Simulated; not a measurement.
**Optical response of a layer of WS2 (model structure)**

A sheet has no bulk dielectric constant, so the results for WS2 (model structure) are given per area. The cell was made here by substitution or stacking, whether or not such a phase is known.

Main program and level: unnamed code; DFT, PBE, plane-wave PAW, default files, scalar-relativistic, independent-particle optical response without local fields.

### 1. Set-up

The cell holds 3 atoms: 1 W and 2 S. Cell: a = 3.223 Å, b = 3.223 Å, c = 30.084 Å, α = 90.0°, β = 90.0°, γ = 60.0°. All Mo replaced by W in a single layer of MoS2. Vacuum lies along c. The height across the vacuum is the one that the program set for its solve, not the one typed.

### 2. Relaxation

The structure was built or cut out here, so it is relaxed before any spectrum is computed.

This step: DFT, PBE, plane-wave PAW, default files, scalar-relativistic, relaxation.

Input file input.yaml:

```yaml
crystal:
  lattice:
    - [3.22250549, 0.0, 0.0]
    - [1.61125275, 2.79077163, 0.0]
    - [0.0, 0.0, 19.08115]
  atoms:
    - { symbol: W, position: [0.66666667, 0.66666667, 0.50016434] }
    - { symbol: S, position: [0.0, 0.0, 0.41766492] }
    - { symbol: S, position: [0.0, 0.0, 0.58233508] }
  periodic: [true, true, false]
kpoints:
  mp_grid: { grid: [10, 10, 1] }
scf:
  occupations: { method: fermi_dirac, width: 0.05 }
hamiltonian:
  xc: pbe
  pseudopotentials: { kind: paw }
output:
  forces: true
  stress: true
relax:
  f_tol: 0.02
  max_steps: 50
  cell: {}
```

The run is started by

```
dft run input.yaml --threads 4 --pin off --max-ram 8192MiB --backend cpu --events-out ev --progress --plain --runs-dir out
```

Numbers of over 12 decimals in the logs are rounded to 6 here.

What it wrote:

```text
Warning: crystal.periodic: the lattice vector that does not repeat stood 0.000° off the slab's normal, 19.081 Å along it as the deck builds it. The run solves the slab on a vector along the normal, 30.084 Å long, with every atom where it was (on the deck's vector they left 15.94 Å outside them, and the widest stretch free of ions among them is 1.57 Å). A fractional position that the run reports is one of the run's ce [...]
crystal.periodic: the lattice vector that does not repeat stood 0.000° off the slab's normal, 19.081 Å along it as the deck builds it. The run solves the slab on a vector along the normal, 30.084 Å long, with every atom where it was (on the deck's vector they left 15.94 Å outside them, and the widest stretch free of ions among them is 1.57 Å). A fractional position that the run reports is one of the run's cell, which [...]
Engine: dft, x86_64-unknown-linux-gnu
Pseudopotentials: kind: paw
Pseudopotential: W, paw, valence charge 14, recommended cutoff 420 eV (normal), W.paw
Pseudopotential: S, paw, valence charge 6, recommended cutoff 420 eV (normal), S.paw
Functional definition: PBE
  parameter kappa = 0.804
  parameter beta = 0.066725
  exchange = pbe_x(kappa = kappa, mu = beta*pi^2/3)
  correlation = pbe_c(beta = beta)
Crystal: 3 atoms, lattice volume = 270.555 Å³
Basis set: ecut = 420 eV, 5369 PW (Γ), exchange–correlation on 48×48×432 points (8 copies of the dense FFT grid, shifted against one another)
Bands: 17, of which v1, the nominal top of the filled ones, is band 13 counted from 1 (12 counted from 0)
Symmetry: 6 space group operations
Space group: P3m1 (ITA 156), of the structure as read, at distance tolerance 6.5e-5 Å
k-points: 14 of 100 (time reversal used)
Non-local potential: W, projectors of the file, l = 0: 3, l = 1: 2, l = 2: 2, l = 3: 1
Non-local potential: S, projectors of the file, l = 0: 2, l = 1: 2, l = 2: 2
PAW form: soft (Blöchl's): semilocal exchange-correlation on the pseudo side does not see the compensation charge
PAW one-centre angular grid: W, 590 points (default); XC on 64 Gauss nodes
PAW one-centre angular grid: S, 110 points (default); XC on 64 Gauss nodes
Initial density: superposition of atomic densities (neutral atoms: chi_scale 0, normalization atom), corrected by the library's trained network
Initial wavefunctions: pseudopotential atomic-orbital guess
Functional: x = pbe(κ = 0.804, μ = 0.219515), c = pbe(β = 0.066725)
SCF iter   1: F=—  HF=-12191.414865 eV  |F-HF|=—  |Δ(HF+E_count)|=         —  Δρ=2.43e-3  dr2=1.69e-2  ethr=1.77e-3  ⟨swp⟩=14.5  Hψ=2359  notcnv=0
preconditioner: auto → none  [insulator: Δε(μ)=1.803 eV  Ē_g=8.513 eV  σ=0.050 eV  W_gap=1.00  n_scr=16 (ndim 8)  ℏωp=9.6 eV  f_vac=0.766  D(μ)=0.00/eV (n_scr^D=0)  ε∞_Penn≈2.3]
SCF iter   2: F=—  HF=-12191.427092 eV  |F-HF|=—  |Δ(HF+E_count)|=   1.22e-2  Δρ=2.41e-3  dr2=4.91e-2  ethr=6.51e-5  ⟨swp⟩=4.1  Hψ=760  notcnv=0
SCF iter   3: F=—  HF=-12191.420809 eV  |F-HF|=—  |Δ(HF+E_count)|=   6.28e-3  Δρ=9.74e-4  dr2=2.35e-3  ethr=6.51e-5  ⟨swp⟩=2.8  Hψ=449  notcnv=0
SCF iter   4: F=—  HF=-12191.423837 eV  |F-HF|=—  |Δ(HF+E_count)|=   3.03e-3  Δρ=6.50e-4  dr2=1.38e-2  ethr=9.05e-6  ⟨swp⟩=3.9  Hψ=594  notcnv=0  recentre
SCF iter   5: F=—  HF=-12191.422556 eV  |F-HF|=—  |Δ(HF+E_count)|=   1.28e-3  Δρ=1.99e-4  dr2=7.58e-5  ethr=9.05e-6  ⟨swp⟩=2.5  Hψ=350  notcnv=0
SCF iter   6: F=—  HF=-12191.422647 eV  |F-HF|=—  |Δ(HF+E_count)|=   9.09e-5  Δρ=5.75e-5  dr2=1.04e-5  ethr=2.92e-7  ⟨swp⟩=3.3  Hψ=505  notcnv=0
SCF iter   7: F=—  HF=-12191.422648 eV  |F-HF|=—  |Δ(HF+E_count)|=   1.04e-6  Δρ=2.14e-5  dr2=1.49e-6  ethr=3.99e-8  ⟨swp⟩=3.1  Hψ=492  notcnv=0
SCF iter   8: F=-12191.422648 eV  HF=-12191.422648 eV  |F-HF|=1.13e-7  |Δ(HF+E_count)|=   1.39e-7  Δρ=4.61e-6  dr2=5.81e-8  ethr=3.85e-10  ⟨swp⟩=6.4  Hψ=1595  notcnv=0
SCF 1 converged in 8 iterations: F = -12191.422648 eV  dr2 = 5.81e-8
  greatest PAW one-centre occupation: 1.000 electrons in one spin orbital (limit 2), on the W atom at site 0 (counted from 0), in its partial waves of l = 0
relax step   1: F+E_penalty+E_count = -12191.42264811 eV  Δ(F+E_penalty+E_count) = +0.000e0 eV  max|allowed force component| = 2.766e-1 eV/Å  Δτ_max = 0.0000 Å  P = -2.305 N/m  Ω = 270.555 Å³  fix = [c, alpha, beta]  reactions: c -0.000 N/m  (8 SCF iters, dr2 threshold 1.00e-7 eV, accepted)
Crystal: 3 atoms, lattice volume = 262.860 Å³
Basis set: ecut = 420 eV, 5165 PW (Γ), exchange–correlation on 48×48×432 points (8 copies of the dense FFT grid, shifted against one another)
Initial density: handed on by an earlier stage of this run
Initial wavefunctions: those handed on with the density
iter 1 solved again at ethr=3.91e-5 eV; its pass at ethr=3.10e-3 eV (dr2=1.02e-2 eV) is discarded
SCF iter   1: F=—  HF=-12191.438170 eV  |F-HF|=—  |Δ(HF+E_count)|=         —  Δρ=9.52e-4  dr2=1.21e-2  ethr=3.91e-5  ⟨swp⟩=3.6  Hψ=2484  notcnv=0
preconditioner: auto → none  [insulator: Δε(μ)=2.096 eV  Ē_g=8.695 eV  σ=0.050 eV  W_gap=1.00  n_scr=16 (ndim 8)  ℏωp=9.7 eV  f_vac=0.766  D(μ)=0.00/eV (n_scr^D=0)  ε∞_Penn≈2.2]
SCF iter   2: F=—  HF=-12191.442459 eV  |F-HF|=—  |Δ(HF+E_count)|=   4.29e-3  Δρ=1.96e-3  dr2=4.07e-2  ethr=3.91e-5  ⟨swp⟩=3.8  Hψ=601  notcnv=0  recentre
SCF iter   3: F=—  HF=-12191.436129 eV  |F-HF|=—  |Δ(HF+E_count)|=   6.33e-3  Δρ=3.28e-4  dr2=6.96e-4  ethr=3.91e-5  ⟨swp⟩=3.1  Hψ=499  notcnv=0
SCF iter   4: F=—  HF=-12191.436267 eV  |F-HF|=—  |Δ(HF+E_count)|=   1.38e-4  Δρ=2.78e-4  dr2=2.13e-3  ethr=2.68e-6  ⟨swp⟩=3.6  Hψ=554  notcnv=0
SCF iter   5: F=—  HF=-12191.436069 eV  |F-HF|=—  |Δ(HF+E_count)|=   1.98e-4  Δρ=1.11e-4  dr2=3.08e-5  ethr=2.68e-6  ⟨swp⟩=2.4  Hψ=309  notcnv=0
SCF iter   6: F=—  HF=-12191.436108 eV  |F-HF|=—  |Δ(HF+E_count)|=   3.89e-5  Δρ=3.65e-5  dr2=6.98e-6  ethr=1.18e-7  ⟨swp⟩=3.4  Hψ=530  notcnv=0
SCF iter   7: F=—  HF=-12191.436107 eV  |F-HF|=—  |Δ(HF+E_count)|=   1.28e-6  Δρ=1.12e-5  dr2=3.27e-7  ethr=2.69e-8  ⟨swp⟩=3.1  Hψ=469  notcnv=0
SCF iter   8: F=-12191.436107 eV  HF=-12191.436107 eV  |F-HF|=1.73e-8  |Δ(HF+E_count)|=   3.00e-8  Δρ=2.45e-6  dr2=2.75e-8  ethr=1.15e-9  ⟨swp⟩=7.6  Hψ=1210  notcnv=0
SCF 2 converged in 8 iterations: F = -12191.436107 eV  dr2 = 2.75e-8
relax step   2: F+E_penalty+E_count = -12191.43610695 eV  Δ(F+E_penalty+E_count) = -1.346e-2 eV  max|allowed force component| = 4.059e-2 eV/Å  Δτ_max = 0.0058 Å  P = +0.607 N/m  Ω = 262.860 Å³  energy of the carried Pulay correction = +2.553e-4 eV  fix = [c, alpha, beta]  reactions: c +0.000 N/m  (8 SCF iters, dr2 threshold 3.00e-7 eV, accepted)
Crystal: 3 atoms, lattice volume = 264.852 Å³
Basis set: ecut = 420 eV, 5249 PW (Γ), exchange–correlation on 48×48×432 points (8 copies of the dense FFT grid, shifted against one another)
iter 1 solved again at ethr=2.44e-6 eV; its pass at ethr=3.10e-3 eV (dr2=6.35e-4 eV) is discarded
SCF iter   1: F=—  HF=-12191.437325 eV  |F-HF|=—  |Δ(HF+E_count)|=         —  Δρ=2.50e-4  dr2=5.22e-4  ethr=2.44e-6  ⟨swp⟩=4.5  Hψ=2399  notcnv=0
preconditioner: auto → none  [insulator: Δε(μ)=2.038 eV  Ē_g=8.680 eV  σ=0.050 eV  W_gap=1.00  n_scr=16 (ndim 8)  ℏωp=9.7 eV  f_vac=0.767  D(μ)=0.00/eV (n_scr^D=0)  ε∞_Penn≈2.2]
SCF iter   2: F=—  HF=-12191.437431 eV  |F-HF|=—  |Δ(HF+E_count)|=   1.07e-4  Δρ=3.70e-4  dr2=1.38e-3  ethr=2.01e-6  ⟨swp⟩=3.4  Hψ=446  notcnv=0  recentre
SCF iter   3: F=—  HF=-12191.437237 eV  |F-HF|=—  |Δ(HF+E_count)|=   1.95e-4  Δρ=1.28e-4  dr2=9.42e-5  ethr=2.01e-6  ⟨swp⟩=2.4  Hψ=361  notcnv=0
SCF iter   4: F=—  HF=-12191.437238 eV  |F-HF|=—  |Δ(HF+E_count)|=   1.16e-6  Δρ=8.27e-5  dr2=1.60e-4  ethr=3.62e-7  ⟨swp⟩=3.4  Hψ=470  notcnv=0
SCF iter   5: F=—  HF=-12191.437223 eV  |F-HF|=—  |Δ(HF+E_count)|=   1.46e-5  Δρ=3.81e-5  dr2=4.01e-6  ethr=3.62e-7  ⟨swp⟩=2.5  Hψ=298  notcnv=0
SCF iter   6: F=—  HF=-12191.437223 eV  |F-HF|=—  |Δ(HF+E_count)|=   1.22e-7  Δρ=7.03e-6  dr2=3.87e-7  ethr=1.54e-8  ⟨swp⟩=3.9  Hψ=513  notcnv=0
SCF iter   7: F=-12191.437223 eV  HF=-12191.437223 eV  |F-HF|=4.67e-9  |Δ(HF+E_count)|=   1.86e-8  Δρ=2.48e-6  dr2=1.24e-8  ethr=1.15e-9  ⟨swp⟩=7.1  Hψ=1136  notcnv=0
SCF 3 converged in 7 iterations: F = -12191.437223 eV  dr2 = 1.24e-8
relax step   3: F+E_penalty+E_count = -12191.43722341 eV  Δ(F+E_penalty+E_count) = -1.116e-3 eV  max|allowed force component| = 1.779e-2 eV/Å  Δτ_max = 0.0059 Å  P = -0.015 N/m  Ω = 264.852 Å³  energy of the carried Pulay correction = +1.885e-4 eV  fix = [c, alpha, beta]  reactions: c -0.000 N/m  (7 SCF iters, dr2 threshold 3.00e-7 eV, accepted)
Initial wavefunctions: pseudopotential atomic-orbital guess (no wavefunctions were taken with the density)
iter 1 solved again at ethr=1.35e-7 eV; its pass at ethr=3.10e-3 eV (dr2=3.52e-5 eV) is discarded
SCF iter   1: F=—  HF=-12191.437030 eV  |F-HF|=—  |Δ(HF+E_count)|=         —  Δρ=1.69e-5  dr2=1.21e-7  ethr=1.35e-7  ⟨swp⟩=6.9  Hψ=3697  notcnv=0
preconditioner: auto → none  [insulator: Δε(μ)=2.029 eV  Ē_g=8.679 eV  σ=0.050 eV  W_gap=1.00  n_scr=16 (ndim 8)  ℏωp=9.7 eV  f_vac=0.766  D(μ)=0.00/eV (n_scr^D=0)  ε∞_Penn≈2.2]
SCF iter   2: F=—  HF=-12191.437038 eV  |F-HF|=—  |Δ(HF+E_count)|=   8.32e-6  Δρ=8.32e-6  dr2=8.67e-8  ethr=4.64e-10  ⟨swp⟩=4.0  Hψ=623  notcnv=0
SCF iter   3: F=—  HF=-12191.437038 eV  |F-HF|=—  |Δ(HF+E_count)|=   1.35e-7  Δρ=6.97e-6  dr2=1.41e-6  ethr=3.34e-10  ⟨swp⟩=4.2  Hψ=539  notcnv=0  recentre
SCF iter   4: F=—  HF=-12191.437038 eV  |F-HF|=—  |Δ(HF+E_count)|=   1.30e-7  Δρ=9.90e-7  dr2=7.75e-10  ethr=3.34e-10  ⟨swp⟩=3.8  Hψ=467  notcnv=0
SCF iter   5: F=—  HF=-12191.437038 eV  |F-HF|=—  |Δ(HF+E_count)|=  5.58e-10  Δρ=3.97e-7  dr2=2.77e-10  ethr=2.98e-12  ⟨swp⟩=3.9  Hψ=579  notcnv=0
SCF iter   6: F=—  HF=-12191.437038 eV  |F-HF|=—  |Δ(HF+E_count)|=  5.09e-11  Δρ=2.47e-7  dr2=4.47e-10  ethr=1.06e-12  ⟨swp⟩=3.4  Hψ=464  notcnv=0
SCF iter   7: F=-12191.437038 eV  HF=-12191.437038 eV  |F-HF|=1.46e-11  |Δ(HF+E_count)|=  5.28e-11  Δρ=5.56e-8  dr2=7.40e-12  ethr=1.00e-12  ⟨swp⟩=9.8  Hψ=1929  notcnv=0
SCF 4 converged in 7 iterations: F = -12191.437038 eV  dr2 = 7.40e-12
relax step   4: F+E_penalty+E_count = -12191.43703789 eV  Δ(F+E_penalty+E_count) = +1.855e-4 eV  max|allowed force component| = 1.784e-2 eV/Å  Δτ_max = 0.0000 Å  P = -0.015 N/m  Ω = 264.852 Å³  fix = [c, alpha, beta]  reactions: c -0.000 N/m  stress off target by 1.55e-2 N/m on what of the cell is left free  SCF on the basis re-selected at this cell (its energy is not comparable with the rows above)  (7 SCF iters)
basis re-selected at this cell: Δ(F+E_penalty+E_count) = +1.855e-4 eV, ΔP = +0.000 N/m vs the last step (what re-selecting the basis moved, of the pressure what is left beyond the Pulay correction that the steps carried, after the strain that the cell walked since its last selection, with what the two solves' SCF thresholds leave and, on support functions, any second-order correction that the steps lacked; it is no m [...]
SCF converged after 7 iterations
Free energy (F): -12191.437038 eV
Harris-Foulkes:  -12191.437038 eV  (|F-HF|=1.46e-11)
Internal energy: -12191.437038 eV  (E = F + TS)
E sigma→0 (E₀):  -12191.437038 eV
Fermi energy:    -4.765082 eV
--- Per-component energies (eV) ---
  E_band       = -622.442937
  E_kinetic    = 665.016259
  E_local      = -43871.733171  (includes V_loc(G=0)·N_el)
  E_nonlocal   = 57.245318
  E_hartree    = 21538.182037
  E_xc         = -461.634237
  E_vxc        = -414.312435  (∫ρ·V_xc dr)
  E_paw        = -9763.059017  (= ΣΔE_a)
  E_vpaw       = -135.022613  (= ΣTr[D̂ρ^β])
  E_aug_tail   = -0.000059  (compensation charges beyond the density's cutoff)
  E_ewald      = 19644.545834
  E_smearing   = -0.000000  (= −TS)
  E_closure    = -0.000000  (closes the sum)
  Σ components = -12191.437038   (vs F -12191.437038, Δ=0.00e0)
--- Forces (eV/Å), atoms counted from 1 ---
  atom   1  W     -0.00000000    -0.00000000    -0.00019299
  atom   2  S      0.00000000    -0.00000000    -0.01764346
  atom   3  S      0.00000000     0.00000000     0.01783606
  max |Σ_I F_I| component: 3.86e-7 eV/Å
--- 2D stress c σ (N/m, compression-positive) ---
       -0.015469       0.000000       0.000000
        0.000000      -0.015469       0.000000
        0.000000       0.000000      -0.000000
  P = ½ c Tr σ = -0.0155 N/m
--- Relaxed structure (3 steps of the walk, 3 accepted, 1 SCFs on fresh bases) ---
  F+E_penalty+E_count = -12191.43703789 eV   max|allowed force component| = 1.784e-2 eV/Å   (the final SCF, on the basis selected at the relaxed cell)
  cell:  # Å, volume = 264.8517 Å³
    - [3.188356, -2.8561602322691675e-9, 0]
    - [1.594178, 2.761198, 0]
    - [0, 0, 30.084192]
  atoms:
    - { symbol: W, position: [0.666667, 0.666667, 0.317164] }
    - { symbol: S, position: [-1.4181162131837423e-16, -9.670583705660598e-17, 0.264980] }
    - { symbol: S, position: [-1.418641178865967e-16, -9.662709220429943e-17, 0.369348] }
```

Run time: 3.1 s. Hardware: 4 threads of AMD EPYC 9R45, shared host; peak memory 0.58 GiB; 9.5 s of CPU time.

With the open boundary the program solves in a cell lengthened to 30.1 Å along the normal; volumes below are of that cell.

The steps of the relaxation:

```csv
step,energy less that of the first step (eV),largest force component (eV/Å),volume (Å³)
1,0.0000,0.2766,270.56
2,-0.0135,0.0406,262.86
3,-0.0146,0.0178,264.85
4*,-0.0144,0.0178,264.85
```

Relaxation steps marked * repeat the geometry before them on a plane-wave basis chosen anew for their cell, so energy and pressure can jump there.

The run keeps the 6 symmetry operations that it works with, so distortions that break them were not tested.

```csv
cell as run,before,after,change
a (Å),3.223,3.188,-1.1 %
b (Å),3.223,3.188,-1.1 %
```

The relaxed structure:

```xyz
3
Lattice="3.1884 0.0000 0.0000 1.5942 2.7612 0.0000 0.0000 0.0000 30.0842" Properties=species:S:1:pos:R:3
W     3.1884    1.8408    9.5416
S     0.0000    0.0000    7.9717
S     0.0000    0.0000   11.1115
```

The relaxation ends with a largest force component of 0.018 eV/Å.

### 3. Ground state and bands

First the ground state: is it a metal or has it a gap?

This step: DFT, PBE, plane-wave PAW, default files, scalar-relativistic, ground state.

The cell differs from the one that the last finished run ended in (c 30.084 → 18.140 Å).

Input file input.yaml:

```yaml
crystal:
  lattice:
    - [3.1883564018, -2.9e-09, 0.0]
    - [1.5941782034, 2.7611976389, 0.0]
    - [0.0, 0.0, 18.14]
  atoms:
    - { symbol: W, position: [0.6666666667, 0.6666666667, 0.5000003343] }
    - { symbol: S, position: [0.0, 0.0, 0.4134561633] }
    - { symbol: S, position: [0.0, 0.0, 0.5865438367] }
kpoints:
  mp_grid: { grid: [10, 10, 1] }
  band_path:
    path:
      - [0.0, 0.0, 0.0]
      - [0.0, -0.5, 0.0]
      - [0.33333333, -0.33333333, 0.0]
      - [0.0, 0.0, 0.0]
    npoints: 20
scf:
  occupations: { method: fermi_dirac, width: 0.05 }
  n_extra_bands: 7
hamiltonian:
  xc: pbe
  pseudopotentials: { kind: paw }
output:
  forces: true
  stress: true
  populations: true
  write_bands: true
```

What it wrote:

```text
Warning: the atoms were moved onto the symmetric positions of the space group found under crystal.symmetry.tolerance 1.0e-5 (fractional; no operation is sought that the atoms, as they stand in a round, miss by more than twice it, and no atom is moved by as much as it), and the run uses the moved positions. Before a round's move an operation carried an atom to 8.09e-6 Å from where it should land, the largest such dist [...]
[...]
Crystal: 3 atoms, lattice volume = 159.699 Å³
Basis set: ecut = 420 eV, 3145 PW (Γ), exchange–correlation on 48×48×250 points (8 copies of the dense FFT grid, shifted against one another)
Bands: 20, of which v1, the nominal top of the filled ones, is band 13 counted from 1 (12 counted from 0)
Symmetry: 12 space group operations
[...]
k-points: 14 of 100 (time reversal used)
[...]
SCF iter   1: F=—  HF=-12191.430764 eV  |F-HF|=—  |Δ(HF+E_count)|=         —  Δρ=3.28e-3  dr2=1.88e-2  ethr=1.77e-3  ⟨swp⟩=8.7  Hψ=1892  notcnv=0  defer=1
[...]
SCF iter   8: F=-12191.437042 eV  HF=-12191.437042 eV  |F-HF|=2.48e-9  |Δ(HF+E_count)|=   1.75e-8  Δρ=4.22e-7  dr2=3.83e-10  ethr=1.20e-11  ⟨swp⟩=3.8  Hψ=1053  notcnv=0
SCF 1 converged in 8 iterations: F = -12191.437042 eV  dr2 = 3.83e-10
[...]
NSCF: frozen V_eff on 61 k-points
SCF converged after 8 iterations
an eigenvalue changed by more than its tolerance at an iteration that met the thresholds in force, so the SCF went on 1 time: the last check found none over its tolerance
Free energy (F): -12191.437042 eV
[...]
Internal energy: -12191.437042 eV  (E = F + TS)
E sigma→0 (E₀):  -12191.437042 eV
Fermi energy:    0.841023 eV
[...]
--- Forces (eV/Å), atoms counted from 1 ---
  atom   1  W      0.00000000     0.00000000    -0.00000000
  atom   2  S      0.00000000     0.00000000    -0.01774451
  atom   3  S      0.00000000     0.00000000     0.01774451
  max |Σ_I F_I| component: 2.54e-17 eV/Å
--- Stress (GPa, compression-positive) ---
       -0.008530       0.000000       0.000000
        0.000000      -0.008530      -0.000000
        0.000000      -0.000000       0.055738
  P = ⅓ Tr σ = 0.0129 GPa (0.129 kbar)
--- Band table (eV; the first three rows and the last of 14) ---
  k-point 0: bands = [... 9 lower, -2.2058, -1.7366, -1.7366, -0.1455, 2.7568, 2.7568, 2.9092, 2.9092, ... 3 higher]
  k-point 1: bands = [... 9 lower, -2.7347, -1.9852, -1.4962, -0.2365, 2.5451, 2.6368, 2.7689, 3.0523, ... 3 higher]
  k-point 2: bands = [... 9 lower, -2.5172, -2.3847, -1.5905, -0.6524, 2.1792, 2.5069, 2.7805, 3.6674, ... 3 higher]
  k-point 13: bands = [... 9 lower, -3.9256, -3.4124, -2.3757, -0.2678, 1.8836, 3.2696, 3.7341, 5.2682, ... 3 higher]
--- Löwdin populations: 3 sites ---
  site symbol       q [e]
     0      W     13.5218
     1      S      6.1197
     2      S      6.1197
  spilling = 0.009183 (of n_electrons = 26.000000)
```

Wall time 1 s (4 threads); peak memory 0.52 GiB; 3.6 s of CPU time.

In the SCF lines HF is the Harris–Foulkes energy and dr2 the Hartree energy of the density residual, in eV; the loop may stop once dr2 is under the threshold and the program's other checks hold. Hψ counts applications of the Hamiltonian.

This step gave:

```
free energy                  : -12191.4370 eV
Fermi energy                 : 0.8410 eV
gap by band count            : 2.029 eV
electrons                    : 26
symmetry operations          : 12
gap on the k-mesh            : 2.029 eV
gap on the path              : 1.803 eV
least direct gap on the path : 1.803 eV
```

There is a gap, 1.80 eV on the path, so no carriers' term is needed. The cell is left with forces up to 0.02 eV/Å after its relaxation.

Electronic bands along the path, in eV, zero at the Fermi level; v1 is the highest filled band, c1 the lowest empty one:

```csv
point,v4,v3,v2,v1,c1,c2,c3,c4
Γ,-3.05,-2.58,-2.58,-0.99,1.92,1.92,2.07,2.07
halfway,-3.63,-2.97,-2.60,-1.80,1.36,1.58,2.19,3.12
M,-4.35,-3.07,-2.23,-1.87,1.87,2.32,3.07,3.74
halfway,-4.37,-3.74,-3.08,-1.39,1.55,2.58,2.86,3.80
K,-4.83,-4.18,-3.31,-0.96,0.85,2.39,3.06,4.53
halfway,-4.38,-3.23,-2.31,-1.81,1.07,1.83,2.02,3.57
Γ,-3.05,-2.58,-2.58,-0.99,1.92,1.92,2.07,2.07
```

[end of part 1 of 2]

[Logs are printed without paths, hosts, clocks, repeated set-up lines and the standing remarks that a program may print on its own settings, such as how far it seeks lower states.]

[Hosts, paths, dates, database ids (printed as entryN), source tags and the programs' standing remarks are cut or masked in the printed files.]
